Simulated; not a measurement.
## LaVO4 (I4_1/amd): the host for defect calculations

Aim: the runs on the perfect crystal LaVO4 (I4_1/amd) that a defect calculation needs first.

Calculated with an electronic-structure code; plane-wave PAW DFT, LDA; relaxation of the host's cell and atoms; PAW set soft_1, in the first sound run; inputs show where later runs differ.

This is a report of a sequence of runs, with most program output left out.

## (1) Set-up

It takes space group I4_1/amd (No. 141, tetragonal). The conventional cell has a = 7.462 Å, b = 7.462 Å, c = 6.552 Å, α = 90.00°, β = 90.00°, γ = 90.00°. La has 8 O at 2.47 to 2.55 Å nearest. V has 4 O at 1.72 Å nearest. Nearest to O lie 1 V at 1.72 Å and 2 La at 2.47 to 2.55 Å. Farther neighbours and most contacts between anions are not listed.

## (2) Host cell relaxation

Lattice and positions are set free, within the symmetry that the program keeps.

File cell/input.yaml:

```yaml
crystal:
  lattice:
    - [-3.730974, 3.730974, 3.2759337]
    - [3.730974, -3.730974, 3.2759337]
    - [3.730974, 3.730974, -3.2759337]
  atoms:
    - { symbol: La, position: [0.0, 0.0, 0.0] }
    - { symbol: La, position: [0.75, 0.25, 0.5] }
    - { symbol: V, position: [0.25, 0.75, 0.5] }
    - { symbol: V, position: [0.5, 0.5, 0.0] }
    - { symbol: O, position: [0.51039817, 0.33273816, 0.17766] }
    - { symbol: O, position: [0.08273816, 0.40507816, 0.32234] }
    - { symbol: O, position: [0.08273816, 0.76039817, 0.67766] }
    - { symbol: O, position: [0.15507816, 0.33273816, 0.82234] }
    - { symbol: O, position: [0.66726184, 0.84492184, 0.17766] }
    - { symbol: O, position: [0.23960183, 0.91726184, 0.32234] }
    - { symbol: O, position: [0.59492184, 0.91726184, 0.67766] }
    - { symbol: O, position: [0.66726184, 0.48960183, 0.82234] }
basis:
  ecutwfc: 420
  xc_grid: 2
hamiltonian:
  xc: lda
  pseudopotentials: { kind: paw, paw: { folder: soft_1 }, xc_functional: pbe }
kpoints:
  mp_grid: { grid: [6, 6, 6] }
scf:
  occupations: { method: fixed }
  max_iter: 100
relax:
  f_tol: 0.005
  max_steps: 60
  cell: {}
output:
  forces: true
  stress: true
checkpoint:
  write: "../cell.run"
  compress: false
  write_wavefunctions: false
  write_every: 100000
```

Command:

```
> dft run input.yaml --threads 8 --pin off --max-ram 15073MiB --backend cpu --events-out ev --progress --plain --runs-dir out
```

Run time: 18 s. Hardware: 8 threads of Arm Neoverse V2, shared host; peak memory 0.98 GiB; 2.2 min of CPU time.

Relaxation path:

| step | energy less that of the first step (eV) | largest force component (eV/Å) | pressure (GPa) | volume (Å³) |
| --- | --- | --- | --- | --- |
| 1 | 0.0000 | 0.3898 | -6.59 | 182.41 |
| 2 | 0.1366 | 0.7012 | 6.51 | 165.39 |
| 3 | -0.1816 | 0.0801 | -0.92 | 175.24 |
| 4 | -0.1878 | 0.0115 | 0.04 | 174.38 |
| 5 | -0.1876 | 0.0009 | 0.01 | 174.47 |
| 6 | -0.1677 | 0.0005 | -0.19 | 174.47 |
| 7 | -0.1687 | 0.0011 | 0.00 | 174.22 |
| 8* | -0.1678 | 0.0011 | -0.01 | 174.22 |

Relaxation steps marked * repeat the geometry before them on a plane-wave basis chosen anew for their cell, so energy and pressure can jump there. The log counts 2 steps on a newly chosen plane-wave basis, not all of them marked here; energy and pressure can jump at such steps. Relaxation step 2 was tried and not accepted.

Forces are held to the 16 operations that the run works with; a distortion that breaks them can't arise in this run.

| conventional cell, symmetrised | before | after | change |
| --- | --- | --- | --- |
| a (Å) | 7.462 | 7.354 | -1.4 % |
| b (Å) | 7.462 | 7.354 | -1.4 % |
| c (Å) | 6.552 | 6.443 | -1.7 % |
| volume (Å³/atom) | 15.20 | 14.52 | -4.5 % |

This step gave:

```
pressure : -0.008783 GPa
```

The relaxation ends with a largest force component of 0.0011 eV/Å and a pressure of -0.01 GPa.

## (3) Primitive cell on a dense mesh

A dense mesh gives the host's converged energy, against which the supercell's sampling is tested.

This step: plane-wave PAW DFT, LDA; single point of the host's primitive cell on a dense mesh; PAW set soft_1.

File dense/input.yaml:

```yaml
crystal:
  lattice:
    - [-3.6769212509, 3.6769212509, 3.2216687912]
    - [3.6769212509, -3.6769212509, 3.2216687912]
    - [3.6769212509, 3.6769212509, -3.2216687912]
  atoms:
    - { symbol: La, position: [0.0, 0.0, 0.0] }
    - { symbol: La, position: [0.75, 0.25, 0.5] }
    - { symbol: V, position: [0.25, 0.75, 0.5] }
    - { symbol: V, position: [0.5, 0.5, 0.0] }
    - { symbol: O, position: [0.5098516522, 0.3318451041, 0.178006548] }
    - { symbol: O, position: [0.0818451041, 0.4038385561, 0.321993452] }
    - { symbol: O, position: [0.0818451041, 0.7598516522, 0.678006548] }
    - { symbol: O, position: [0.1538385561, 0.3318451041, 0.821993452] }
    - { symbol: O, position: [0.6681548959, 0.8461614439, 0.178006548] }
    - { symbol: O, position: [0.2401483478, 0.9181548959, 0.321993452] }
    - { symbol: O, position: [0.5961614439, 0.9181548959, 0.678006548] }
    - { symbol: O, position: [0.6681548959, 0.4901483478, 0.821993452] }
basis:
  ecutwfc: 420
  xc_grid: 2
hamiltonian:
  xc: lda
  pseudopotentials: { kind: paw, paw: { folder: soft_1 }, xc_functional: pbe }
kpoints:
  mp_grid: { grid: [6, 6, 6] }
scf:
  occupations: { method: fermi_dirac, width: 0.01 }
  max_iter: 80
```

It took 2.5 s on 8 threads; peak memory 0.92 GiB; 18 s of CPU time.

## (4) Self-consistent run

This step: plane-wave PAW DFT, LDA; single point of the defect-free supercell, a test of its k-points; PAW set soft_1.

System of this step: LaVO4 (I4_1/amd). It takes space group I4_1/amd (No. 141, tetragonal). The conventional cell has a = 7.354 Å, b = 7.354 Å, c = 6.443 Å, α = 90.00°, β = 90.00°, γ = 90.00°. Nearest to La lie 8 O at 2.43 to 2.51 Å. Nearest to V lie 4 O at 1.70 Å. O has 1 V at 1.70 Å and 2 La at 2.43 to 2.51 Å nearest. Farther neighbours and most contacts between anions are not listed.

File pristine.sampling/input.yaml:

```yaml
crystal:
  lattice:
    - [7.3538425017, 0.0, 0.0]
    - [0.0, 7.3538425017, 0.0]
    - [0.0, 0.0, 6.4433375823]
  atoms:
    - { symbol: La, position: [0.0, 0.0, 0.0] }
    - { symbol: La, position: [0.5, 0.5, 0.5] }
    - { symbol: La, position: [0.0, 0.5, 0.25] }
    - { symbol: La, position: [0.5, 0.0, 0.75] }
    - { symbol: V, position: [0.0, 0.5, 0.75] }
    - { symbol: V, position: [0.5, 0.0, 0.25] }
    - { symbol: V, position: [0.0, 0.0, 0.5] }
    - { symbol: V, position: [0.5, 0.5, 0.0] }
    - { symbol: O, position: [0.0, 0.178006548, 0.3318451041] }
    - { symbol: O, position: [0.5, 0.678006548, 0.8318451041] }
    - { symbol: O, position: [0.321993452, 0.0, 0.0818451041] }
    - { symbol: O, position: [0.821993452, 0.5, 0.5818451041] }
    - { symbol: O, position: [0.178006548, 0.5, 0.5818451041] }
    - { symbol: O, position: [0.678006548, 0.0, 0.0818451041] }
    - { symbol: O, position: [0.0, 0.821993452, 0.3318451041] }
    - { symbol: O, position: [0.5, 0.321993452, 0.8318451041] }
    - { symbol: O, position: [0.178006548, 0.0, 0.6681548959] }
    - { symbol: O, position: [0.678006548, 0.5, 0.1681548959] }
    - { symbol: O, position: [0.0, 0.321993452, 0.9181548959] }
    - { symbol: O, position: [0.5, 0.821993452, 0.4181548959] }
    - { symbol: O, position: [0.0, 0.678006548, 0.9181548959] }
    - { symbol: O, position: [0.5, 0.178006548, 0.4181548959] }
    - { symbol: O, position: [0.321993452, 0.5, 0.1681548959] }
    - { symbol: O, position: [0.821993452, 0.0, 0.6681548959] }
basis:
  ecutwfc: 420
  xc_grid: 2
hamiltonian:
  xc: lda
  pseudopotentials: { kind: paw, paw: { folder: soft_1 }, xc_functional: pbe }
kpoints:
  mp_grid: { grid: [1, 1, 1], shift: [0.25, 0.25, 0.25] }
scf:
  occupations: { method: fermi_dirac, width: 0.01 }
  max_iter: 80
```

Run time: 0.82 s. Hardware: 8 threads; peak memory 0.57 GiB.

This step gave:

| Item | Value |
| --- | --- |
| energy over dense mesh | -4.06e-4 eV/atom |

## (5) Defect free supercell relaxed from its symmetric sites

This cell, the one that will hold the defects, is built from the relaxed host. Its coarser k-points can move the atoms a little, so it is relaxed from the symmetric sites, as the reference for the test of stability.

This step: plane-wave PAW DFT, LDA; relaxation of the defect-free supercell from its symmetric sites; PAW set soft_1.

pristine.symmetric/input.yaml, as its differences from pristine.sampling/input.yaml of step 4:

```diff
@@ -41 +41,12 @@
   max_iter: 80
+output:
+  forces: true
+relax:
+  f_tol: 0.01
+  max_steps: 60
+  escape_saddle: false
+checkpoint:
+  write: "../pristine.symmetric.run"
+  compress: false
+  write_wavefunctions: false
+  write_every: 100000
```

Wall time 2.8 s (8 threads); peak memory 0.59 GiB; 16 s of CPU time.

The steps of the relaxation:

| step | energy less that of the first step (eV) | largest force component (eV/Å) |
| --- | --- | --- |
| 1 | 0.0000 | 0.0512 |
| 2 | -0.0009 | 0.0243 |
| 3 | -0.0012 | 0.0416 |
| 4 | -0.0014 | 0.0058 |
| 5 | -0.0014 | 0.0058 |

The run keeps the 8 symmetry operations that it works with, so distortions that break them were not tested.

The atoms that moved most (Å):

| atom | dx | dy | dz | length |
| --- | --- | --- | --- | --- |
| O13 | 0.001 | 0.009 | 0.007 | 0.012 |
| O14 | 0.001 | 0.009 | 0.007 | 0.012 |
| O9 | 0.009 | 0.001 | 0.007 | 0.012 |
| O23 | -0.001 | -0.009 | -0.007 | 0.012 |
| O20 | -0.009 | -0.001 | -0.007 | 0.012 |
| O10 | 0.009 | 0.001 | 0.007 | 0.012 |
| O24 | -0.001 | -0.009 | -0.007 | 0.012 |
| O19 | -0.009 | -0.001 | -0.007 | 0.012 |

The relaxed structure:

```xyz
24
Lattice="7.3538 0.0000 0.0000 0.0000 7.3538 0.0000 0.0000 0.0000 6.4433" Properties=species:S:1:pos:R:3 pbc="T T T"
La    0.0007   -0.0007    0.0000
La    3.6776    3.6762    3.2217
La   -0.0007    3.6776    1.6108
La    3.6762    0.0007    4.8325
V    -0.0030    3.6799    4.8325
V     3.6740    0.0030    1.6108
V     0.0030   -0.0030    3.2217
V     3.6799    3.6740    0.0000
O     0.0093    1.3100    2.1454
O     3.6862    4.9869    5.3671
O     2.3688    0.0076    0.5204
O     6.0458    3.6845    3.7421
O     1.3100    3.6862    3.7562
O     4.9869    0.0093    0.5346
O     0.0076    6.0458    2.1312
O     3.6845    2.3688    5.3529
O     1.3081   -0.0076    4.3121
O     4.9850    3.6693    1.0904
O    -0.0093    2.3670    5.9088
O     3.6677    6.0439    2.6871
O    -0.0076    4.9850    5.9229
O     3.6693    1.3081    2.7013
O     2.3670    3.6677    1.0763
O     6.0439   -0.0093    4.2979
```

From the first step to the last the energy fell by 0.001 eV, and the largest move was 0.012 Å (O13 and 7 other atoms alike).

## (6) Defect free supercell relaxed from displaced atoms

This step: plane-wave PAW DFT, LDA; relaxation of the defect-free supercell from random displacements, a test of the host's stability; PAW set soft_1.

pristine.rattled/input.yaml, as its differences from pristine.symmetric/input.yaml of step 5:

```diff
@@ -45,6 +45,6 @@
   f_tol: 0.01
-  max_steps: 60
-  escape_saddle: false
+  max_steps: 120
+  random_displacement: { amplitude: 0.08, seed: 3775 }
 checkpoint:
-  write: "../pristine.symmetric.run"
+  write: "../pristine.rattled.run"
   compress: false
```

Run time: 7.8 s. Hardware: 8 threads; peak memory 0.59 GiB; 50 s of CPU time.

Relaxation path:

| step | energy less that of the first step (eV) | largest force component (eV/Å) |
| --- | --- | --- |
| 1 | 0.0000 | 4.0646 |
| 2 | -1.1007 | 2.3762 |
| 3 | -1.6251 | 0.4360 |
| 4 | -1.6523 | 0.1212 |
| 5 | -1.6548 | 0.0372 |
| 6 | -1.6541 | 0.0614 |
| 7 | -1.6552 | 0.0157 |
| 8 | -1.6553 | 0.0128 |
| 9 | -1.6553 | 0.0062 |

Relaxation step 6 was tried and not accepted.

The atoms that moved most (Å, from the sites as typed, ahead of the random displacement, the mean shift of all atoms taken out):

| atom | dx | dy | dz | length |
| --- | --- | --- | --- | --- |
| O14 | -0.002 | 0.012 | 0.006 | 0.014 |
| O24 | -0.002 | -0.012 | -0.006 | 0.013 |
| O10 | 0.011 | 0.002 | 0.006 | 0.013 |
| O20 | -0.011 | 0.003 | -0.006 | 0.013 |
| O17 | -0.002 | -0.010 | 0.006 | 0.012 |
| O11 | -0.002 | 0.010 | -0.006 | 0.011 |
| O22 | -0.009 | 0.003 | 0.006 | 0.011 |
| O16 | 0.009 | 0.002 | -0.006 | 0.011 |

Final coordinates:

```xyz
24
Lattice="7.3538 0.0000 0.0000 0.0000 7.3538 0.0000 0.0000 0.0000 6.4433" Properties=species:S:1:pos:R:3 pbc="T T T"
La    0.0023   -0.0079   -0.0074
La    3.6835    3.6749    3.2142
La    0.0068    3.6688    1.6034
La    3.6794   -0.0023    4.8250
V     0.0032    3.6726    4.8250
V     3.6762    0.0010    1.6034
V     0.0059   -0.0111    3.2144
V     3.6867    3.6712   -0.0075
O     0.0123    1.3010    2.1370
O     3.6928    4.9833    5.3583
O     2.3704    0.0046    0.5139
O     6.0512    3.6763    3.7359
O     1.3153    3.6791    3.7472
O     4.9884    0.0071    0.5259
O     0.0093    6.0370    2.1246
O     3.6904    2.3653    5.3466
O     1.3118   -0.0151    4.3033
O     4.9925    3.6672    1.0819
O    -0.0029    2.3605    5.9027
O     3.6707    6.0427    2.6807
O    -0.0010    4.9785    5.9142
O     3.6726    1.3068    2.6930
O     2.3745    3.6650    1.0701
O     6.0476   -0.0167    4.2920
```

The relaxation ends 69 meV an atom lower than the displaced start, with a largest force component of 0.0062 eV/Å.

## (7) Results

```
primitive cell vectors, lengths                                      : 6.117, 6.117, 6.117 Å
supercell relaxed in its symmetry less the displaced and relaxed one : 0.000 eV
energy an atom at one point at (¼, ¼, ¼) less that on the dense mesh : 0.000 eV
```

Step 2: The cell shrank by 4.5 % in volume. Step 2: From the first step to the last the energy fell by 0.168 eV, across changes of basis, and the largest move was 0.006 Å (O5 and 7 other atoms alike). Step 6: The energy fell by 1.655 eV from the randomly displaced start; against the sites as typed, O14 ends farthest off, by 0.01 Å, once the mean shift is taken out. The displaced cell ends within 0.01 eV of the symmetric one relaxed in its symmetry, so no lower structure shows in this supercell. All at zero temperature.

[Logs are printed without paths, hosts, clocks, repeated set-up lines and the standing remarks that a program may print on its own settings, such as how far it seeks lower states.]

[Hosts, paths, dates, database ids (printed as entryN), source tags and the programs' standing remarks are cut or masked in the printed files.]

[Runs of the host that timed out are not shown.]

[For some hosts the program warned that the k-mesh of the response run may be too coarse for force constants and the static dielectric constant; such warnings are not always shown.]
